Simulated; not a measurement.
# The self-interstitial S_i (8-fold void) in Li9S3N (Pm-3m) at charge 0, part 2 of 2

One charge state (0) of a self-interstitial in Li9S3N (Pm-3m), run in a cell of 104 host atoms with 1 S put in.

Plane-wave PAW DFT, PBEsol and LDA; relaxation and single points of a defect supercell.

So far: Starting point; Relaxing the atoms, PBEsol.

**3. Single point on the relaxed structure**

Level of this step: plane-wave PAW DFT, PBEsol; single point of a neutral defect supercell on the structure relaxed with PBEsol.

The relaxed structure is kept and the sampling changed to a 2×2×2 shifted mesh. This run also reports how far each state near the gap is spread, and the spin density at the nuclei.

The sampling is now a 2×2×2 shifted mesh.

q0_M2.point/input.yaml reads:

```yaml
crystal:
  checkpoint: "../q0_M2.relax.run"
  host: checkpoint
basis:
  ecutwfc: 420
  xc_grid: 2
hamiltonian:
  xc: pbesol
kpoints:
  mp_grid: { grid: [2, 2, 2], shift: [0.5, 0.5, 0.5] }
magnetization:
  spin_polarized: true
  initial_magnetization: 2
  spin_locking: { lock_magnetization: hard }
scf:
  occupations: { method: fermi_dirac, width: 0.01 }
  max_iter: 100
output:
  forces: true
  eigenvalues: true
  charged_corrections:
    epsilon: 4.54
    static_epsilon: 11.18
    defect_position: [0.0, 0.0, 0.25]
  eigenstates: { localisation: true }
  populations: true
  efg: {}
  band_densities: [{ bands: [v1, v1] }, { bands: [c1, c1] }]
  write_density: true
  write_potential: true
  volumetric_format: npy
checkpoint:
  read: "../q0_M2.relax.run"
  write: "../q0_M2.point.run"
  compress: false
  write_wavefunctions: false
  write_every: 100000
```

The run is started by

```
dft run input.yaml --threads 4 --pin off --max-ram 7536MiB --backend cpu --events-out ev --progress --plain --runs-dir out
```

Numbers of over 12 decimals in the logs are rounded to 6 here.

Log:

```text
[...]
crystal.checkpoint: the structure is that of <dir>, a `relax` run, at its step 9: its result, under pbesol at a charge of 0 e; 105 atoms read, 0 with a starting moment; crystal.structure_sha256 for this input is
[...]
Crystal: 105 atoms, lattice volume = 1298.402 Å³
Basis set: ecut = 420 eV, 25413 PW (Γ), exchange–correlation on 150×150×150 points (8 copies of the dense FFT grid, shifted against one another)
Bands: 309, of which v1, the nominal top of the filled ones, is band 203 counted from 1 (202 counted from 0)
Symmetry: 1 space group operations
[...]
k-points: 4 of 8 (time reversal used)
[...]
Stability of the state it starts from, as read at its close in the collinear treatment: not read negative (Ritz values of 1 − χ₀K, real part plus size of imaginary part, from 1.0 to 1.2, by its mixing steps under no symmetry); [...]
Starting moments: Σ|m| = 2 μB on 105 of 105 sites; this step starts from the density that it was given
[...]
iter 1 solved again at ethr=5.83e-7 eV; its pass at ethr=3.10e-3 eV (dr2=2.37e-3 eV) is discarded
[...]
SCF iter   8: F=-39873.864138 eV  HF=-39873.864138 eV  |F-HF|=5.14e-9  |Δ(HF+E_count)|=   2.27e-9  Δρ=4.06e-7 (↑3.26e-7 ↓4.06e-7)  dr2=7.44e-9  dr2_m=2.90e-10  M=2.000 μB ∫|m|=2.145 μB  ethr=2.01e-11  ⟨swp⟩=6.0  Hψ=9472  notcnv=0
SCF 1 converged in 8 iterations: F = -39873.864138 eV  dr2 = 7.44e-9
[...]
SCF converged after 8 iterations
[...]
Magnetization: 2.0000 μB (204.0000 up, 202.0000 down)
Absolute magnetization: 2.1438 μB (∫|ρ↑−ρ↓|, with the PAW one-centre terms)
[...]
Per-site moments (μB) at R_I (Å): [(0.00161732, 0.847486), (0.00187991, 0.891863), (0.000135799, 0.843139), [... 102 left out ...]
Free energy (F): -39873.864138 eV
[...]
Internal energy: -39873.864138 eV  (E = F + TS)
E sigma→0 (E₀):  -39873.864138 eV
Fermi energy:    4.450547 (↑ 5.483707, ↓ 4.450517) eV
[...]
--- Forces (eV/Å), atoms counted from 1 ---
  atom   1  Li    -0.00683191    -0.00288341    -0.00458812
  atom   2  Li    -0.00197021     0.00506242    -0.01748015
  [... 6 atoms left out ...]
  atom   9  Li     0.00914130     0.01397157     0.01551775
  [... 16 atoms left out ...]
  atom  26  N     -0.00074187     0.01078359     0.01010432
  [... 3 atoms left out ...]
  atom  30  Li     0.00096233     0.00393040     0.01150754
  [... 3 atoms left out ...]
  atom  34  Li    -0.01101610    -0.00142161    -0.02108182
  [... 18 atoms left out ...]
  atom  53  Li    -0.00256919    -0.00142841    -0.01113299
  [... 3 atoms left out ...]
  atom  57  Li     0.01729996    -0.00372335     0.01992996
  [... 23 atoms left out ...]
  atom  81  Li    -0.00061063    -0.00763949     0.01231237
  [... 2 atoms left out ...]
  atom  84  Li    -0.00877117    -0.00846981    -0.01728079
  [... 20 atoms left out ...]
  atom 105  S      0.00317713     0.00750639     0.00285797
  max |Σ_I F_I| component: 2.99e-6 eV/Å
--- PAW observables at the nuclei: V_zz in 10²¹ V/m², potentials from the cell's mean, atoms counted from 1 ---
  [... 2 lines on atoms farther from the defect left out ...]
  atom   2  Li V_zz =    +0.163086   η = 0.9588   by run symmetry: allowed
            electrostatic potential = -165.910858 V   contact ρ = 93.064122 e/Å³   contact ρ_s (e/Å³): all electrons -0.019989, valence -0.019400
  [... 12 lines on atoms farther from the defect left out ...]
  atom   9  Li V_zz =    +0.164422   η = 0.9664   by run symmetry: allowed
[...]
atom  26  N  V_zz =    +3.108452   η = 0.0245   by run symmetry: allowed
[...]
atom  30  Li V_zz =    -0.169792   η = 0.8905   by run symmetry: allowed
[...]
atom  34  Li V_zz =    -0.172078   η = 0.8648   by run symmetry: allowed
[...]
atom  53  Li V_zz =    -0.169951   η = 0.8960   by run symmetry: allowed
[...]
atom  57  Li V_zz =    -0.171462   η = 0.8755   by run symmetry: allowed
[...]
atom  81  Li V_zz =    +0.165220   η = 0.9748   by run symmetry: allowed
[...]
atom  84  Li V_zz =    +0.165283   η = 0.9401   by run symmetry: allowed
[...]
atom 105  S  V_zz =   -15.401242   η = 0.5891   by run symmetry: allowed
[...]
--- Band table (eV; the first three rows and the last of 8) ---
[...]
[... further k-points left out ...]
--- Löwdin populations: 105 sites ---
  site symbol       q [e]    m [muB]
     0     Li      2.3625     0.0005
     1     Li      2.3526    -0.0041
  [... 6 atoms left out ...]
     8     Li      2.3526    -0.0041
  [... 16 atoms left out ...]
    25      N      6.5131     0.3535
  [... 3 atoms left out ...]
    29     Li      2.3532    -0.0041
  [... 3 atoms left out ...]
    33     Li      2.3532    -0.0041
  [... 18 atoms left out ...]
    52     Li      2.3532    -0.0041
  [... 3 atoms left out ...]
    56     Li      2.3531    -0.0041
  [... 23 atoms left out ...]
    80     Li      2.3524    -0.0041
  [... 2 atoms left out ...]
    83     Li      2.3525    -0.0041
  [... 20 atoms left out ...]
   104      S      6.7377     0.7325
  spilling = 0.015812 (of n_electrons = 406.000000)
--- Band densities, each state counted as filled ---
  window                                       electrons  max residual (eV)  cut levels
  bands: [v1, v1]                    1.000000 + 1.000000             4.8e-5           0
  bands: [c1, c1]                    1.000000 + 1.000000             8.0e-5           0
```

It took 5.5 min on 4 threads of Arm Neoverse V2, shared host; peak memory 5.2 GiB; 22 min of CPU time.

Under PBEsol at a 2×2×2 shifted mesh the largest force component on this structure is 0.03 eV/Å.

States next to the filling edge at the first k-point, on the run's own zero (eigenstates.tsv). The participation number counts the atoms that a state is spread over, of 105; bands count from 0.

```csv
spin,band,energy (eV),occupation,participation,largest share on,share
down,196,3.644,1.00,20.4,N78,0.09
down,197,3.666,1.00,14.5,N39,0.16
down,198,3.697,1.00,9.4,N52,0.22
down,199,3.744,1.00,19.1,N52,0.13
down,200,3.768,1.00,20.5,N52,0.12
down,201,4.265,1.00,7.1,S105,0.28
down,202,4.634,0.00,5.6,S105,0.35
down,203,4.901,0.00,6.2,N13,0.24
down,204,6.749,0.00,91.9,Li57,0.01
down,205,6.986,0.00,97.7,Li19,0.01
down,206,7.229,0.00,62.2,Li85,0.04
up,198,3.677,1.00,7.4,N39,0.25
up,199,3.723,1.00,17.2,N52,0.14
up,200,3.736,1.00,15.7,N52,0.15
up,201,4.069,1.00,8.5,S105,0.27
up,202,4.157,1.00,9.5,S105,0.26
up,203,4.220,1.00,7.4,N13,0.21
up,204,6.749,0.00,91.8,Li57,0.01
up,205,6.963,0.00,96.2,Li19,0.01
up,206,7.210,0.00,60.7,Li85,0.04
up,207,7.643,0.00,97.2,Li54,0.01
up,208,7.658,0.00,97.5,Li81,0.02
```

Under PBEsol at the first k-point of a 2×2×2 shifted mesh, the highest filled state is spin down, spread over 7 of 105 atoms, and the lowest empty one, 0.37 eV above it, is spin down, spread over 6 of 105 atoms.

Löwdin populations of the atoms near the centre, and their excess over far atoms of the same element, which can also hold differences between inequivalent host sites (the log counts sites from 0):

```csv
atom,distance from the centre (Å),electrons,excess
S105,0.01,6.738,-0.352
Li81,2.31,2.352,-0.010
Li9,2.32,2.353,-0.010
Li84,2.32,2.353,-0.010
Li2,2.33,2.353,-0.010
Li53,2.34,2.353,-0.009
Li34,2.34,2.353,-0.009
Li30,2.35,2.353,-0.009
```

The largest moments in the atoms' spheres: S105 0.47, N13 0.26, N26 0.25, S64 0.14, S12 0.14, N78 0.02 μB.

Isotropic hyperfine couplings from the contact spin densities (Fermi contact term with core polarisation, no dipolar part), the largest:

```csv
atom,isotope,distance from the centre (Å),contact spin density (e/Å³),A (MHz)
S64,33S,2.86,0.995,25.3
S12,33S,2.86,0.981,25.0
N13,14N,2.86,0.378,9.1
N26,14N,2.84,0.374,9.0
S105,33S,0.01,0.277,7.0
Li57,7Li,2.35,-0.0205,-2.6
Li30,7Li,2.35,-0.0203,-2.6
Li34,7Li,2.34,-0.0203,-2.6
Li53,7Li,2.34,-0.0202,-2.6
Li81,7Li,2.31,-0.0201,-2.6
```

Spin density in the ab plane at fractional z = 0.250, through the centre, with atoms of Li and S within 0.45 Å of it.

Ten even steps from '0' (0.00 e/Å³) to '9' (0.22 e/Å³), each cell a mean:
```
1762003302321000000122013200373
0221001100100000000000001000110
0000000000000000000000000000000
0000000000000000000000000000000
0000000000000000000000000000000
0000000000000000000000000000000
0000000000000000000000000000000
0000000000000000000000000000000
0000000000000000000000000000000
0000000000000000000000000000000
0000000000000000000000000000000
0000000000000000000000000000000
0000000000000000000000000000000
0000000000000000000000000000000
0000000000000000000000000000000
0000000000000000000000000000000
0000000000000000000000000000000
0000000000000000000000000000000
0000000000000000000000000000000
0000000000000000000000000000000
0000000000000000000000000000000
0000000000000000000000000000010
0331001200110000000111012100243
0872013302321000000134114200595
```
Columns run along a (10.9 Å), rows up along b (10.9 Å). Atoms in or near the plane, at fractional coordinates: Li at (0.25, 0.26), S at (0.00, 0.28), S at (0.26, 0.00), Li at (0.25, 0.74), S at (0.00, 0.72), S at (0.26, 0.50), Li at (0.75, 0.26), S at (0.50, 0.25), S at (0.74, 0.00), Li at (0.75, 0.74), S at (0.50, 0.75), S at (0.75, 0.50), S at (0.00, 0.00).

Valence density in the ab plane at fractional z = 0.250, through the centre, with atoms of Li and S within 0.45 Å of it. It is the smooth field of the valence electrons, not physical close to the nuclei.

Ten steps, logarithmic in the rise over the least value, from '0' (0.0 e/Å³) to '9' (6.8 e/Å³), each cell a mean:
```
5553245555532000001245555533455
5542234555421000001234554322345
3321112333211112111112332211123
3221101111111234432111111001122
5432101331112455554210232001244
5553215894123554564311797212455
3554215884123555554212797212455
5553211221112355543211232112456
5432111222111233322111222111234
2211123443311111111123444321122
0001245555431000001235555431000
0001245546531000001245545542000
0001245556531000001245555532000
1111234555421000000134555421111
3321122333211112211112333211233
5542111111112344432111111112345
5553212662113455553211464112455
4553215995123554564311798313455
5543113673123555554211576112355
4321100110112455543211111001233
2211011121111223321111222111122
4432123443321111111123444321234
6543235555431000001245555432356
4553345545542000001346445533455
```
Columns run along a (10.9 Å), rows up along b (10.9 Å). Atoms in or near the plane, at fractional coordinates: Li at (0.25, 0.26), S at (0.00, 0.28), S at (0.26, 0.00), Li at (0.25, 0.74), S at (0.00, 0.72), S at (0.26, 0.50), Li at (0.75, 0.26), S at (0.50, 0.25), S at (0.74, 0.00), Li at (0.75, 0.74), S at (0.50, 0.75), S at (0.75, 0.50), S at (0.00, 0.00).

Electrostatic potential energy in the ab plane at fractional z = 0.250, through the centre, with atoms of Li and S within 0.45 Å of it. With pseudopotentials it is smooth inside the atoms' cores, unlike the true potential.

Values in eV, 13 rows by 16 columns, each cell a mean:
```
-22  -1   5 -15 -25  -6   7   8   8   8   2 -20 -19   3   4 -18
  6   7   7   5   4   6   7   6   6   7   7   5   5   7   7   7
 -9   4   5  -4  -7   4   4 -17 -22   0   5  -4  -7   4   6  -4
-29  -7   4 -14 -20   2   3 -24 -28  -4   5 -14 -21   2   3 -27
 -9   4   7   4   4   6   7   4   2   6   6   4   3   6   6  -4
  8   8   6  -8 -15   2   7   8   8   7   5 -11 -13   4   8   8
  8   8   4 -26 -29  -8   7   8   8   8   1 -28 -29  -3   8   8
  8   8   7  -1  -6   4   7   8   8   7   6  -3  -4   6   8   8
-17   2   6   1  -1   5   6  -2  -5   5   6   2   0   5   5 -14
-28  -4   5 -15 -23   2   2 -28 -30  -5   5 -15 -24   1   2 -26
  0   6   6   1  -1   5   5 -10 -14   3   6   1  -2   5   7   1
  3   6   7   5   2   6   7   7   7   7   6   2   2   6   7   4
-27  -4   5 -19 -28  -9   7   8   8   8  -1 -27 -26   1   2 -24
```
Columns run along a (10.9 Å; values clipped at the 3rd and 97th percentile), rows up along b (10.9 Å). Atoms in or near the plane, at fractional coordinates: Li at (0.25, 0.26), S at (0.00, 0.28), S at (0.26, 0.00), Li at (0.25, 0.74), S at (0.00, 0.72), S at (0.26, 0.50), Li at (0.75, 0.26), S at (0.50, 0.25), S at (0.74, 0.00), Li at (0.75, 0.74), S at (0.50, 0.75), S at (0.75, 0.50), S at (0.00, 0.00).

**4. Single point, LDA**

LDA on the same structure is run to see how far the result rests on the functional, though not on the errors that semilocal functionals share; the sampling changes too, to one point at (¼, ¼, ¼), so differences hold both changes.

The sampling is now one point at (¼, ¼, ¼).

q0_M2.lda/input.yaml reads:

```yaml
crystal:
  checkpoint: "../q0_M2.relax.run"
  host: checkpoint
basis:
  ecutwfc: 420
  xc_grid: 2
hamiltonian:
  xc: lda
kpoints:
  mp_grid: { grid: [1, 1, 1], shift: [0.25, 0.25, 0.25] }
magnetization:
  spin_polarized: true
  initial_magnetization: 2
  spin_locking: { lock_magnetization: hard }
scf:
  occupations: { method: fermi_dirac, width: 0.01 }
  max_iter: 100
output:
  forces: true
  eigenvalues: true
  charged_corrections:
    epsilon: 4.54
    static_epsilon: 11.18
    defect_position: [0.0, 0.0, 0.25]
checkpoint:
  write: "../q0_M2.lda.run"
  compress: false
  write_wavefunctions: false
  write_every: 100000
```

Log:

```text
[...]
Crystal: 105 atoms, lattice volume = 1298.402 Å³
Basis set: ecut = 420 eV, 25413 PW (Γ), exchange–correlation on 150×150×150 points (8 copies of the dense FFT grid, shifted against one another)
Bands: 309, of which v1, the nominal top of the filled ones, is band 203 counted from 1 (202 counted from 0)
Symmetry: 1 space group operations
[...]
k-points: 1
[...]
Starting moments: Σ|m| = 2 μB on 3 of 105 sites
[...]
SCF iter   1: F=—  HF=-39376.821656 eV  |F-HF|=—  |Δ(HF+E_count)|=         —  Δρ=2.31e-2 (↑1.94e-2 ↓2.31e-2)  dr2=5.52e1  dr2_m=2.74e-1  M=2.000 μB ∫|m|=2.251 μB  β_m=0.30  ethr=3.10e-3  ⟨swp⟩=6.0  Hψ=2631  notcnv=0  defer=161
[...]
Fermi energy:    4.261362 (↑ 5.320576, ↓ 4.261007) eV
[...]
--- Forces (eV/Å), atoms counted from 1 ---
  atom   1  Li     0.02042850    -0.02559663     0.01896181
  atom   2  Li    -0.03248298    -0.04047807    -0.00915341
  [... 6 atoms left out ...]
  atom   9  Li    -0.03290135    -0.03810661     0.00158106
  [... 16 atoms left out ...]
  atom  26  N     -0.00195278     0.00230783     0.02897466
  [... 3 atoms left out ...]
  atom  30  Li    -0.03218387     0.04039355    -0.00164642
  [... 3 atoms left out ...]
  atom  34  Li    -0.02638869     0.03376631     0.00158231
  [... 18 atoms left out ...]
  atom  53  Li     0.03060706    -0.03798541     0.00183910
  [... 3 atoms left out ...]
  atom  57  Li     0.03235063    -0.03885729    -0.00285663
  [... 23 atoms left out ...]
  atom  81  Li     0.03009363     0.03821766     0.00468435
  [... 2 atoms left out ...]
  atom  84  Li     0.03326128     0.04369991    -0.00320417
  [... 20 atoms left out ...]
  atom 105  S      0.00347186     0.00574352     0.00258087
  max |Σ_I F_I| component: 1.14e-6 eV/Å
--- Band table (eV) ---
[...]
[key lines of the parts left out:]
SCF converged after 13 iterations
Magnetization: 2.0000 μB (204.0000 up, 202.0000 down)
Free energy (F): -39362.210960 eV
```

It took 73 s on 4 threads; peak memory 3.8 GiB.

Under LDA at one point at (¼, ¼, ¼) the largest force component on this structure is 0.04 eV/Å. Filled and empty levels lie 0.31 eV apart, against 0.38 eV under PBEsol at the same k-points.

The largest moments in the atoms' spheres: S105 0.47, N13 0.25, N26 0.25, S64 0.14, S12 0.14, N78 0.02 μB.

From the caveats of place-levels on the PBEsol run of this state at a 2×2×2 shifted mesh, each cut to its opening words:

- charge 0 (2 μB): 2 of its atoms bear a moment where their sites in the host bear none, a quarter or more of an element's: the host was run without spin, so run it with spin
- charge 0 (2 μB): its displacements don't fall off away from the defect: farther atoms stand 0.018 Å off the host's places

**5. Outcome**

```json
{"charge": "0", "total moment": "2.00 μB, locked in the input", "energy over the lowest state of this charge, uncorrected": "1.95 eV", "energy gained in the first finished relaxation of this state as set up": "1.72 eV, from the start as set up", "largest displacement from the places given at the start (PBEsol)": "0.31 Å", "neighbours of S105 (PBEsol)": "Li 2.32, Li 2.32, Li 2.32, Li 2.32, Li 2.34, Li 2.34, Li 2.34, Li 2.35 Å", "highest filled state at the first k-point": "spin down, spread over 7 of 105 atoms", "lowest empty state at the first k-point": "0.37 eV above it, spin down, spread over 6 of 105 atoms", "largest moment in an atom's sphere": "0.47 μB on S105", "largest contact hyperfine coupling": "25 MHz (33S, S64)"}
```

At charge 0 the cell relaxes by 1.72 eV from its start (a figure that depends in part on that start) in its first finished relaxation; after the last one (PBEsol) atoms stand up to 0.31 Å from the places given at the start; at the first k-point the highest filled state is spread over 7 of 105 atoms and the lowest empty one lies 0.37 eV above it. place-levels (PBEsol) holds charge 0 at 0 μB (lowest) and 2 μB (1.95 eV over the lowest), and puts (+1/0) at -1.73 eV and (0/−1) at 2.78 eV (no change of the lowest state) above the valence top, with a gap of 2.37 eV. Another run of this charge, with another spin or start, lies 1.95 eV lower under PBEsol at a 2×2×2 shifted mesh, so this is not the ground state. The energy fell by 1.718 eV from the randomly displaced start; against the sites as typed, S37 ends farthest off, by 0.31 Å, once the mean shift is taken out. What this leaves open: PBEsol makes the gap too small and tends to spread out bound carriers.

[Logs are printed without paths, hosts, clocks, repeated set-up lines and the standing remarks that a program may print on its own settings, such as how far it seeks lower states.]

[Hosts, paths, dates, database ids (printed as entryN), source tags and the programs' standing remarks are cut or masked in the printed files.]

[A defect's name tells the site on which it was built; relaxed atoms can leave that site.]

[For some hosts the program warned that the k-mesh of the response run may be too coarse for force constants and the static dielectric constant; such warnings are not shown here.]
